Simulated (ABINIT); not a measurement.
# A GW chain in ABINIT: Ag3SI (R3)

Aim: the G0W0 gap of Ag3SI (R3) on LDA, step by step.

Main program and level: ABINIT 10.8.3; LDA and many-body steps on it, plane waves.

Report form: the programs' logs are mostly left out.

## (1) The starting structure

Symmetry: R3, No. 146, trigonal system. Conventional cell: a = 6.883 Å, b = 6.883 Å, c = 8.430 Å, α = 90.00°, β = 90.00°, γ = 120.00°. Nearest to Ag lie 2 S at 2.52 to 2.54 Å and 4 Ag at 3.01 to 3.11 Å and 2 I at 3.02 to 3.16 Å. Nearest to S lie 6 Ag at 2.52 to 2.54 Å. Nearest to I lie 6 Ag at 3.02 to 3.16 Å. Farther neighbours and most contacts between anions are not listed.

Coordinates:

```cif
data_structure
_symmetry_space_group_name_H-M 'P 1'
_symmetry_Int_Tables_number 1
_cell_length_a 4.8673
_cell_length_b 4.8673
_cell_length_c 4.8673
_cell_angle_alpha 90.000
_cell_angle_beta 90.000
_cell_angle_gamma 90.000
_cell_volume 115.31
loop_
_atom_site_label
_atom_site_type_symbol
_atom_site_fract_x
_atom_site_fract_y
_atom_site_fract_z
_atom_site_occupancy
Ag1 Ag 0.53000 0.88950 0.01750 1
Ag2 Ag 0.01750 0.53000 0.88950 1
Ag3 Ag 0.88950 0.01750 0.53000 1
S4 S 0.03190 0.03190 0.03190 1
I5 I 0.50000 0.50000 0.50000 1
```

The cell and positions come from the Crystallography Open Database and are kept as given unless a step says otherwise. Spin-orbit coupling is left out unless a step names it.

## (2) Ground state

This step: ABINIT 10.8.3; DFT, LDA, plane waves, norm-conserving pseudopotentials.

The ground-state density comes first.

Contents of run.abi:

```
acell 3*1.0 Angstrom
rprim 
  3.441686693909 1.987058739195 2.810125418200
  -3.441686693909 1.987058739195 2.810125418200
  0.000000000000 -3.974117478390 2.810125418200
ntypat 3
znucl 47 16 53
natom 5
typat 1 1 1 2 3
xred 
  0.530000000000 0.889500000000 0.017500000000
  0.017500000000 0.530000000000 0.889500000000
  0.889500000000 0.017500000000 0.530000000000
  0.031900000000 0.031900000000 0.031900000000
  0.500000000000 0.500000000000 0.500000000000
pp_dirpath "pseudos"
pseudos "Ag.upf, S.upf, I.upf"
ecut 39
ngkpt 4 4 4
nshiftk 1
shiftk 0 0 0
kptopt 1
chksymbreak 0
nband 41
occopt 1
tolvrs 1e-08
nstep 60
prtwf 0
optforces 0
optstress 0
indata_prefix "in"
outdata_prefix "out"
tmpdata_prefix "tmp"
```

On the command line:

```sh
$ OMP_NUM_THREADS=1 mpirun -n 4 abinit run.abi > log
```

Elapsed: 70 s, on 4 MPI ranks of Arm Neoverse V2, shared host; peak memory 0.46 GiB.

This step gave:

```
total energy               : -13307.3081 eV
gap                        : 0.5200 eV
k of the valence top       : 0.5, 0.5, 0
k of the conduction bottom : 0, 0, 0
least direct gap           : 0.9086 eV
```

The gap is indirect, with the least direct gap 0.39 eV higher.

## (3) Bands along the symmetry lines

The cheap functional maps the bands first; the places of the edges decide which points the dearer methods must see.

Contents of run.abi:

```
acell 3*1.0 Angstrom
rprim 
  3.441686693909 1.987058739195 2.810125418200
  -3.441686693909 1.987058739195 2.810125418200
  0.000000000000 -3.974117478390 2.810125418200
ntypat 3
znucl 47 16 53
natom 5
typat 1 1 1 2 3
xred 
  0.530000000000 0.889500000000 0.017500000000
  0.017500000000 0.530000000000 0.889500000000
  0.889500000000 0.017500000000 0.530000000000
  0.031900000000 0.031900000000 0.031900000000
  0.500000000000 0.500000000000 0.500000000000
pp_dirpath "pseudos"
pseudos "Ag.upf, S.upf, I.upf"
ecut 39
iscf -2
irdden 1
kptopt 0
nkpt 31
kpt 
  0.00000000 0.00000000 0.00000000
  0.12500000 0.12500000 0.12500000
  0.25000000 0.25000000 0.25000000
  0.37500000 0.37500000 0.37500000
  0.50000000 0.50000000 0.50000000
  0.50000000 0.50000000 0.50000000
  0.50000000 0.50000000 0.50000000
  0.50000000 0.50000000 0.50000000
  0.50000000 0.50000000 0.50000000
  0.50000000 -0.50000000 0.50000000
  0.50000000 -0.37500000 0.37500000
  0.50000000 -0.25000000 0.25000000
  0.50000000 -0.12500000 0.12500000
  0.50000000 0.00000000 0.00000000
  0.37500000 0.00000000 0.00000000
  0.25000000 0.00000000 0.00000000
  0.12500000 0.00000000 0.00000000
  0.00000000 0.00000000 0.00000000
  0.12500000 -0.12500000 0.00000000
  0.25000000 -0.25000000 0.00000000
  0.37500000 -0.37500000 0.00000000
  0.50000000 -0.50000000 -0.00000000
  0.50000000 0.00000000 0.50000000
  0.50000000 0.00000000 0.50000000
  0.50000000 0.00000000 0.50000000
  0.50000000 0.00000000 0.50000000
  0.50000000 0.00000000 0.50000000
  0.37500000 0.00000000 0.37500000
  0.25000000 0.00000000 0.25000000
  0.12500000 0.00000000 0.12500000
  0.00000000 0.00000000 0.00000000
istwfk *1
nband 42
nbdbuf 2
tolwfr 1e-08
nstep 40
prtwf 0
prtvol 0
indata_prefix "in"
outdata_prefix "out"
tmpdata_prefix "tmp"
```

Run time: 72 s. Hardware: 4 MPI ranks; peak memory 0.49 GiB.

Numbers from this step:

```yaml
gap: 0.4827 eV
k_of_the_valence_top: 0.375, -0.375, 0
k_of_the_conduction_bottom: 0, 0, 0
least_direct_gap: 0.9086 eV
```

The gap is 0.483 eV, −0.037 eV from the run before at this level.

The electronic bands at the labelled points (eV, zero at the top of the highest filled band):

```csv
point,band 32,band 33,band 34,band 35,band 36,band 37,band 38,band 39
Γ,-2.20,-0.56,-0.43,-0.43,0.48,2.15,2.15,7.18
halfway,-2.14,-1.32,-0.35,-0.14,2.75,4.00,4.16,4.35
T,-2.54,-1.34,-1.27,-1.27,4.13,4.64,4.64,6.45
jump to H2,-2.54,-1.34,-1.27,-1.27,4.13,4.64,4.64,6.45
jump to H0,-2.54,-1.34,-1.27,-1.27,4.13,4.64,4.64,6.45
halfway,-1.86,-1.51,-0.51,-0.08,3.02,3.68,4.03,4.59
L,-1.42,-1.27,-0.93,-0.54,2.99,3.42,3.70,4.31
halfway,-1.84,-1.09,-0.64,-0.43,1.81,2.44,3.37,5.51
Γ,-2.20,-0.56,-0.43,-0.43,0.48,2.15,2.15,7.18
halfway,-1.72,-1.25,-0.57,-0.15,2.11,3.09,3.96,5.01
S0,-1.04,-0.68,-0.34,-0.04,1.70,2.12,4.64,4.88
jump to S2,-1.04,-0.68,-0.34,-0.04,1.70,2.12,4.64,4.88
jump to F,-1.04,-0.68,-0.34,-0.04,1.70,2.12,4.64,4.88
halfway,-1.68,-1.01,-0.64,-0.16,2.06,3.08,3.95,4.93
Γ,-2.20,-0.56,-0.43,-0.43,0.48,2.15,2.15,7.18
```

## (4) Empty states on the mesh, 2×2×2 mesh, 415 bands

The sums over transitions need many empty states on a uniform mesh; this step solves for them.

Contents of run.abi:

```
acell 3*1.0 Angstrom
rprim 
  3.441686693909 1.987058739195 2.810125418200
  -3.441686693909 1.987058739195 2.810125418200
  0.000000000000 -3.974117478390 2.810125418200
ntypat 3
znucl 47 16 53
natom 5
typat 1 1 1 2 3
xred 
  0.530000000000 0.889500000000 0.017500000000
  0.017500000000 0.530000000000 0.889500000000
  0.889500000000 0.017500000000 0.530000000000
  0.031900000000 0.031900000000 0.031900000000
  0.500000000000 0.500000000000 0.500000000000
pp_dirpath "pseudos"
pseudos "Ag.upf, S.upf, I.upf"
ecut 39
ngkpt 2 2 2
nshiftk 1
shiftk 0 0 0
kptopt 1
chksymbreak 0
iscf -2
irdden 1
istwfk *1
nband 415
nbdbuf 36
tolwfr 1e-09
nstep 60
prtvol 0
indata_prefix "in"
outdata_prefix "out"
tmpdata_prefix "tmp"
```

Elapsed: 4 min, on 4 MPI ranks; peak memory 0.66 GiB.

This step gave:

```
gap                                                           : 0.5200 eV
k of the valence top                                          : 0.5, 0.5, 0
k of the conduction bottom                                    : 0, 0, 0
least direct gap                                              : 0.9086 eV
k points computed                                             : 4
lowest point of the top converged band, above the valence top : 110.8257 eV
```

On this mesh the gap is 0.520 eV.

## (5) Screening, 2×2×2 mesh, 379 bands, screening to 217.7 eV

The RPA dielectric matrix is built and inverted for each q.

This step: RPA screening on LDA, plane waves, norm-conserving pseudopotentials.

run.abi, as its differences from that of step 4:

```diff
@@ -23,10 +23,11 @@
 chksymbreak 0
-iscf -2
-irdden 1
 istwfk *1
-nband 415
-nbdbuf 36
-tolwfr 1e-09
-nstep 60
-prtvol 0
+occopt 1
+irdwfk 1
+optdriver 3
+nband 379
+ecuteps 8
+inclvkb 2
+awtr 1
+symchi 1
 indata_prefix "in"
```

Wall time 3.5 min (4 MPI ranks); peak memory 2.7 GiB.

Numbers from this step:

| Property | Result |
| --- | --- |
| ε∞ with local fields, on this mesh, along the program's q direction | 27.30 |
| the same without local fields | 29.60 |
| plasma frequency | 28.93 eV |
| plane waves in the screening matrix | 847 |

Local fields lower ε∞ by 8 %. On a Γ-centred mesh this coarse the value itself is usually too large, while a short band sum pulls it down.

## (6) Self-energy, 2×2×2 mesh, 379 bands, screening to 217.7 eV

The self-energy is evaluated for the states that the input lists, and the levels follow from it, in one-shot runs by the linearised quasiparticle equation.

This step: G0W0 on LDA, plane waves, norm-conserving pseudopotentials.

run.abi, as its differences from that of step 5:

```diff
@@ -26,8 +26,17 @@
 irdwfk 1
-optdriver 3
+optdriver 4
 nband 379
+gwcalctyp 0
+ecutsigx 39
+symsigma 1
+nkptgw 2
+kptgw 
+  0.5000000000 0.5000000000 0.0000000000
+  0.0000000000 0.0000000000 0.0000000000
+bdgw 
+  34 37
+  34 38
 ecuteps 8
-inclvkb 2
-awtr 1
-symchi 1
+irdscr 1
+ppmodel 1
 indata_prefix "in"
```

The job ended after 2.5 min (4 MPI ranks; peak memory 2.8 GiB).

Numbers from this step:

- G0W0 gap on the points computed: 1.177 eV
- starting gap on the mesh: 0.5200 eV
- k of the valence top: 0.5, 0.5, 0
- k of the conduction bottom: 0, 0, 0
- Z at the valence top: 0.788
- Z at the conduction bottom: 0.794
- least direct G0W0 gap on the computed points: 1.622 eV

The gap on the mesh goes from 0.52 eV to 1.18 eV, a correction of +0.66 eV.

Limits: finite bands, cutoff and mesh; d shell near the gap, gap tends to lie low; no spin-orbit coupling; coarse k mesh. v1 is the top filled band, c1 the lowest empty one. Levels before and after the correction, in eV, zero at the valence-band top of each column:

```csv
,conduction bottom,valence top
Kohn-Sham,0.52,0.00
G0W0,1.18,0.00
```

```csv
,level,energy (eV)
Kohn-Sham,(0.5 0.5 0) v2,-0.306
Kohn-Sham,(0.5 0.5 0) v1,0.000
Kohn-Sham,(0.5 0.5 0) c1,1.735
Kohn-Sham,(0.5 0.5 0) c2,2.159
Kohn-Sham,Γ v2-v1,-0.389
Kohn-Sham,Γ c1,0.520
Kohn-Sham,Γ c2-c3,2.187
G0W0,(0.5 0.5 0) v2,-0.319
G0W0,(0.5 0.5 0) v1,0.000
G0W0,(0.5 0.5 0) c1,2.485
G0W0,(0.5 0.5 0) c2,2.801
G0W0,Γ v2-v1,-0.445
G0W0,Γ c1,1.177
G0W0,Γ c2-c3,2.969
```

## (7) Where the time went

Times are wall times on 4 MPI ranks of Arm Neoverse V2, shared host, good to a factor of about two.

```csv
step,time,share,memory (GiB)
ground state,70 s,9 %,0.46
bands along the symmetry lines,72 s,10 %,0.49
empty states on the mesh,4 min,32 %,0.66
screening,3.5 min,28 %,2.7
self-energy,2.5 min,20 %,2.8
```

## (8) Results

```
LDA gap                              : 0.48 eV, indirect
G0W0 gap on the mesh                 : 1.18 eV
G0W0 gap over the zone (rigid shift) : 1.14 eV
GW settings                          : 2×2×2 mesh, 379 bands, screening to 217.7 eV, Godby-Needs plasmon pole
known limits                         : not at the basis limit; mesh may overstate the screening; d shell near the gap, gap tends to lie low; no spin-orbit coupling; coarse k mesh
```

What this shows: G0W0 moves the gap on the mesh from 0.52 eV to 1.18 eV (+0.66 eV), with Z of 0.79 and 0.79 at the edges. The mesh misses the band edges by 0.04 eV in all; a rigid shift gives 1.14 eV for the zone. Local fields lower the RPA ε∞ on this mesh from 29.60 to 27.30; a Γ-centred mesh this coarse tends to raise both, most where the direct gap is narrow, while a short band sum lowers them. Only 2 of the mesh's irreducible points were corrected, so a valley elsewhere could overtake. Bands and cutoff are finite, so the gap is not at the basis limit. The miss can reach some tenths of an eV and take either sign; the mesh is an error of its own. In the G0W0 run levels were corrected at 2 k points alone, so a gap called «on the mesh» is the least over those, and an edge elsewhere would be missed. The 2×2×2 mesh is coarse for this cell, which bears on the long-range parts of exchange and screening. The RPA ε∞ on this mesh reaches over 25; with a narrow direct gap a coarse mesh can overstate it, and the correction is then too small. A d shell, filled or nearly so, lies near the gap. One-shot GW converges very slowly in bands there, not always from below, and on a semilocal start the gap tends to come out low; starts rich in exact exchange can overshoot instead. The many-body steps are scalar-relativistic: spin-orbit coupling is not in them.

[Paths, hosts, dates, memory and timing lines, banners, echoed tables and standing remarks are left out of the program output.]

[Logs are printed without paths, hosts, clocks, repeated set-up lines and the standing remarks that a program may print on its own settings, such as how far it seeks lower states.]

[Runs of the session that timed out or met a known fault of the program may be left out.]

[Hosts, paths, dates, database ids (printed as entryN), source tags and the programs' standing remarks are cut or masked in the printed files.]

[G0W0 gaps are taken among the corrected bands and points alone; a level outside them can change the order at an edge.]

[Where the unnamed code stands beside ABINIT at settings called matched, ABINIT's density can come from a denser mesh and the files from another edition; pairs whose starting gaps differed by over 0.03 eV were left out, so agreement reads better than it is.]
